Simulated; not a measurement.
# FeO (Wuestite): which magnetic order is lowest, part 2 of 2

Does FeO (Wuestite) prefer parallel or opposed moments?

Plane-wave spin-polarised DFT; first run at PBE with U = 4.5 eV on Fe d; each input names its own settings.

So far, largest site moment (μB): step 2 (start 1: ferro +) 3.49; step 3 (run 2 (antiferro q=(0,1/2,1/2) +−)) 3.47; step 4 (run 3 (antiferro q=(0,0,1/2) +−)) 3.43.

The database entry behind the starting cell differs from later determinations by our own check (inexact against later determinations), so it need not match the best structure at ambient conditions.

**5. Run 4 (ferro +)**

Level of this step: PBE with U = 4.5 eV on Fe d; plane-wave spin-polarised DFT, collinear, PAW, self-consistent single point; PAW set soft_1.

The density is converged from the given moments; the state reached depends on that start.

The same order again, its shells started from the orbital state of the lowest run.

Contents of input.yaml:

```yaml
crystal:
  lattice:
    - [0.0, 2.1554, 2.1554]
    - [2.1554, 0.0, 2.1554]
    - [2.1554, 2.1554, 0.0]
  atoms:
    - { symbol: Fe, position: [0.0, 0.0, 0.0], spin: 4.0 }
    - { symbol: O, position: [0.5, 0.5, 0.5] }
magnetization:
  spin_polarized: true
kpoints:
  mp_grid: { grid: [10, 10, 10] }
hamiltonian:
  xc: pbe
  hubbard:
    occupation_matrices:
      a0_more:
        matrix:
          - [0.9938, 0.0001, 0.0001, 0.0, 0.0]
          - [0.0001, 0.9969, -0.0011, 0.0001, -0.0001]
          - [0.0001, -0.0011, 0.9969, -0.0001, -0.0001]
          - [0.0, 0.0001, -0.0001, 0.9941, 0.0]
          - [0.0, -0.0001, -0.0001, 0.0, 0.9973]
      a0_less:
        matrix:
          - [0.1174, 0.0014, 0.0014, 0.0, 0.0113]
          - [0.0014, 0.5139, 0.4719, -0.0005, 0.0196]
          - [0.0014, 0.4719, 0.5139, 0.0005, 0.0196]
          - [0.0, -0.0005, 0.0005, 0.133, 0.0]
          - [0.0113, 0.0196, 0.0196, 0.0, 0.0391]
    sites:
      - { site: 0, l: d, u_eff: 4.5, starting_ns: [{ spin: up, occupation_matrix: a0_more }, { spin: down, occupation_matrix: a0_less }] }
    projectors: ortho-atomic
  pseudopotentials: { kind: paw, paw: { folder: soft_1 } }
scf:
  occupations: { method: fermi_dirac, width: 0.05 }
  lower_state_search: "off"
checkpoint:
  write: ground.run
  compress: false
  write_wavefunctions: false
  write_every: 100000
```

Launch:

```
$ dft run input.yaml --threads 4 --pin off --max-ram 8192MiB --backend cpu --events-out ev --progress --plain --runs-dir out
```

Numbers of over 12 decimals in the logs are rounded to 6 here.

The program printed:

```text
[...]
Crystal: 2 atoms, lattice volume = 20.027 Å³
Basis set: ecut = 420 eV, 387 PW (Γ)
Bands: 17, of which v1, the nominal top of the filled ones, is band 11 counted from 1 (10 counted from 0)
Symmetry: 4 space group operations
k-points: 282 of 1000
[...]
Starting moments: Σ|m| = 4 μB on 1 of 2 sites
[...]
Free energy (F): -5045.843452 eV
[...]
Internal energy: -5045.843452 eV  (E = F + TS)
E sigma→0 (E₀):  -5045.843452 eV
Entropy (-TS):   -0.000000 eV (-0.000 meV/atom)
Fermi energy:    14.168717 eV
[...]
--- Specified on-site occupations, and those of the state reported ---
  electrons in the specified blocks: 6.2963 specified, 6.2741 found
[...]
Occupation matrices written to <dir>
[key lines of the parts left out:]
SCF converged after 27 iterations
Magnetization: 4.0000 μB (13.0000 up, 9.0000 down)
```

Wall time 8 s (4 threads of Intel Xeon Platinum 8488C (Sapphire Rapids), shared host); peak memory 0.52 GiB.

The run ends ferromagnetic, with moments up to 3.48 μB, 3.48 meV an atom above the first run in free energy.

It lies 3.48 meV an atom above the earlier run of this order.

**6. Run 5 (antiferro q=(0,1/2,1/2) +−)**

The same order again, its shells started from the orbital state of the lowest run.

Changes to input.yaml since step 5:

```diff
@@ -3,6 +3,8 @@
     - [0.0, 2.1554, 2.1554]
-    - [2.1554, 0.0, 2.1554]
-    - [2.1554, 2.1554, 0.0]
+    - [4.3108, 0.0, 4.3108]
+    - [4.3108, 2.1554, 2.1554]
   atoms:
     - { symbol: Fe, position: [0.0, 0.0, 0.0], spin: 4.0 }
+    - { symbol: Fe, position: [0.0, 0.5, 0.0], spin: -4.0 }
+    - { symbol: O, position: [0.5, 0.0, 0.5] }
     - { symbol: O, position: [0.5, 0.5, 0.5] }
@@ -11,3 +13,3 @@
 kpoints:
-  mp_grid: { grid: [10, 10, 10] }
+  mp_grid: { grid: [10, 5, 10] }
 hamiltonian:
@@ -32,2 +34,3 @@
       - { site: 0, l: d, u_eff: 4.5, starting_ns: [{ spin: up, occupation_matrix: a0_more }, { spin: down, occupation_matrix: a0_less }] }
+      - { site: 1, l: d, u_eff: 4.5, starting_ns: [{ spin: up, occupation_matrix: a0_less }, { spin: down, occupation_matrix: a0_more }] }
     projectors: ortho-atomic
```

The program printed:

```text
[...]
Crystal: 4 atoms, lattice volume = 40.054 Å³
Basis set: ecut = 420 eV, 775 PW (Γ), FFT grids on a1, a2−a3, −a1+a3
Bands: 32, of which v1, the nominal top of the filled ones, is band 22 counted from 1 (21 counted from 0)
Symmetry: 2 space group operations
k-points: 252 of 500
[...]
Starting moments: Σ|m| = 8 μB on 2 of 4 sites
[...]
Free energy (F): -10091.710616 eV
[...]
Internal energy: -10091.710616 eV  (E = F + TS)
E sigma→0 (E₀):  -10091.710616 eV
Entropy (-TS):   -0.000000 eV (-0.000 meV/atom)
Fermi energy:    14.386001 eV
[...]
--- Specified on-site occupations, and those of the state reported ---
  electrons in the specified blocks: 12.5926 specified, 12.5450 found
[...]
Occupation matrices written to <dir>
[key lines of the parts left out:]
SCF converged after 23 iterations
Magnetization: 0.0000 μB (22.0000 up, 22.0000 down)
```

The job ended after 9.3 s (4 threads; peak memory 0.78 GiB; 34 s of CPU time).

The run ends antiferromagnetic, with moments up to 3.47 μB, 2.45 meV an atom below the first run in free energy.

It lies 4.75 meV an atom below the earlier run of this order.

**7. The states side by side**

Lowest of the starts tried; no proof of the ground state. Ranking, by row:

```csv
typed order,final state,order kept,energy over the lowest (meV an atom),energy (meV a magnetic atom),largest moment (μB),net moment (μB a cell),atoms
"antiferro q=(0,0,1/2) +-",antiferromagnetic,yes,0,0,3.427,0,4
"antiferro q=(0,1/2,1/2) +-",antiferromagnetic,yes,26.52,53.04,3.468,0,4
ferro +,ferromagnetic,yes,28.97,57.95,3.488,4,2
```

**8. Against a Heisenberg model**

Couplings from a run on the lowest state (constrained moments), the nearest shells, then any above a tenth of the largest J:

```csv
pair,distance (Å),mean J (meV),range within the shell (meV)
Fe–Fe,3.05,-0.185,3.8
Fe–Fe,4.31,-4.54,0.57
Fe–Fe,5.28,0.00610,0.078
Fe–Fe,6.10,-0.0928,0.022
Fe–Fe,6.82,-0.0407,0.061
Fe–Fe,7.47,-0.00434,0
Fe–Fe,8.06,-0.00103,0
Fe–Fe,8.62,0.0539,0.014
```

With E = −Σ J e·e over ordered pairs, summed pair by pair out to 9.14 Å, the orders cost (meV a magnetic atom):

```csv
typed order,self-consistent,from the couplings
"antiferro q=(0,0,1/2) +-",0.0,0.0
"antiferro q=(0,1/2,1/2) +-",53.0,46.7
ferro +,57.9,60.5
```

**9. Summary of results**

```json
{
  "lowest state found": "antiferromagnetic (typed antiferro q=(0,0,1/2) +−)",
  "largest site moment in that state": "3.43 μB",
  "net moment a cell in that state": "0 μB",
  "next state": "antiferromagnetic, 53.0 meV a magnetic atom higher"
}
```

What this shows: Of the runs that finished, the antiferromagnetic state from the start «antiferro q=(0,0,1/2) +−» lies lowest, with moments up to 3.43 μB, 53 meV a magnetic atom below the next, another antiferromagnetic state. The moments on Fe change by no more than 2 % between the orders, so they keep their size. Some runs did not keep the orbital occupations they were started from; how far that moves their energies was not tested. The couplings rank the orders as the self-consistent runs do; the largest miss is 6.33 meV, on an order at 53.0 meV.

**Limits.** Only 3 distinct collinear end states were compared; further patterns, canted and longer-period orders are not in the ranking. The cell is a database entry; whether it is the phase that this substance takes at low temperature was not checked, so the results belong to this structure alone. The program's own search for lower states was off in the run that this rests on.

[Logs and program files are shortened in this print: banners, set-up blocks, solver, clock and traceback lines can be left out without a mark of their own.]

[Logs are printed without paths, hosts, clocks, repeated set-up lines and the standing remarks that a program may print on its own settings, such as how far it seeks lower states.]

[Hosts, paths, dates, database ids (printed as entryN), source tags and the programs' standing remarks are cut or masked in the printed files.]

[Where a cell is said to come from a database of computed structures, the database is the Materials Project.]
